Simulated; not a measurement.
## PtSe2 (Sudovikovite, P-3m1): mode 6 A1g against volume, fitted and tested on a withheld row

The database entry behind the starting cell has ideal inner coordinates that were not refined, so it need not match the best structure at ambient conditions.

System: PtSe2 (Sudovikovite, P-3m1), 2 Se and 1 Pt in the cell. From the study “PtSe2 (Sudovikovite, P-3m1): zone-centre modes under pressure”.

Method: DFT PBEsol+D3(BJ), scalar-relativistic, plane waves, PAW; PAW set soft_1. Settings shared by all rows: cutoff 420 eV, 15×15×8 k-mesh. These are harmonic frequencies at zero temperature: anharmonic shifts, linewidths and thermal expansion are left out. Spin-orbit coupling is left out, which can matter for the heavy elements here. The PAW files were made for PBE; the program adapts parts of them to the functional of the run, but their partial waves stay those of PBE, an approximation that was not tested in this session. Only the zone centre was solved, so an instability at another wavevector cannot show here.

Each mode is tracked from rest by its pattern, and modes that stay within 0.3 cm⁻¹ of each other stand once; shape and atoms are relaxed in each cell where symmetry leaves them free; all runs use 15×15×8 k points and Methfessel-Paxton smearing of 0.2 eV.

Results; the value marked ? is withheld:

| volume (Å³/atom) | mode 6 A1g (cm⁻¹) |
| --- | --- |
| 16.818 | ? |
| 17.192 | 238.98 |
| 17.565 | 234.07 |
| 17.939 | 229.33 |
| 18.313 | 223.17 |
| 18.5 | 220.03 |
| 18.687 | 217.06 |
| 19.06 | 211.66 |
| 19.434 | 206.85 |
| 19.808 | 202.48 |

Q: What mode 6 A1g should the row at volume = 16.818 Å³/atom hold? Fit a suitable law to the other rows.

**Law.** A mode obeys ln ω = const − γ ln V where its Grüneisen parameter γ is constant; over this range γ drifts, so a cubic in u = ln(V/18.5) is fitted. In symbols, ln ω = c0 + c1 u + c2 u² + c3 u³, with mode 6 A1g in cm⁻¹.

**Fit.** Least squares on 9 rows gives c0 = 5.39427, c1 = -1.3236, c2 = -0.59274 and c3 = 30.6997.

| volume (Å³/atom) | ln ω | computed | fit | computed − fit |
| --- | --- | --- | --- | --- |
| 17.192 | 5.4764 | 238.98 | 238.897 | 0.083 |
| 17.565 | 5.4556 | 234.07 | 234.402 | -0.332 |
| 17.939 | 5.4352 | 229.33 | 228.965 | 0.365 |
| 18.313 | 5.4079 | 223.17 | 223.101 | 0.069 |
| 18.5 | 5.3938 | 220.03 | 220.141 | -0.111 |
| 18.687 | 5.3802 | 217.06 | 217.224 | -0.164 |
| 19.06 | 5.3550 | 211.66 | 211.682 | -0.022 |
| 19.434 | 5.3320 | 206.85 | 206.708 | 0.142 |
| 19.808 | 5.3106 | 202.48 | 202.526 | -0.046 |

At u = 0 the slope gives γ = −c1 = 1.32, and γ changes by −2 c2 = 1.19 per unit of ln V.

**Prediction.** At volume = 16.818 Å³/atom, the fit gives ln ω = 5.4885, so the law predicts 241.885 cm⁻¹. The computed value is 246.66 cm⁻¹, 4.775 above the prediction (2.0 % of it). The row lies beyond the fitted rows, so this is an extrapolation.

So the prediction fails: the law follows the fitted rows but not this one.

Wall times in the study that this comes from, which may hold more runs than are used here (PBEsol+D3(BJ), PtSe2, 3 atoms, k-mesh 15×15×8, cutoff 420 eV), all on 4 threads of Arm Neoverse V1, shared host:

| run | runs | wall time |
| --- | --- | --- |
| cell relaxation | 11 | 19 to 38 s each |
| DFPT phonons | 10 | 1.7 to 2 min each |

[Hosts, paths, dates, database ids (printed as entryN), source tags and the programs' standing remarks are cut or masked in the printed files.]
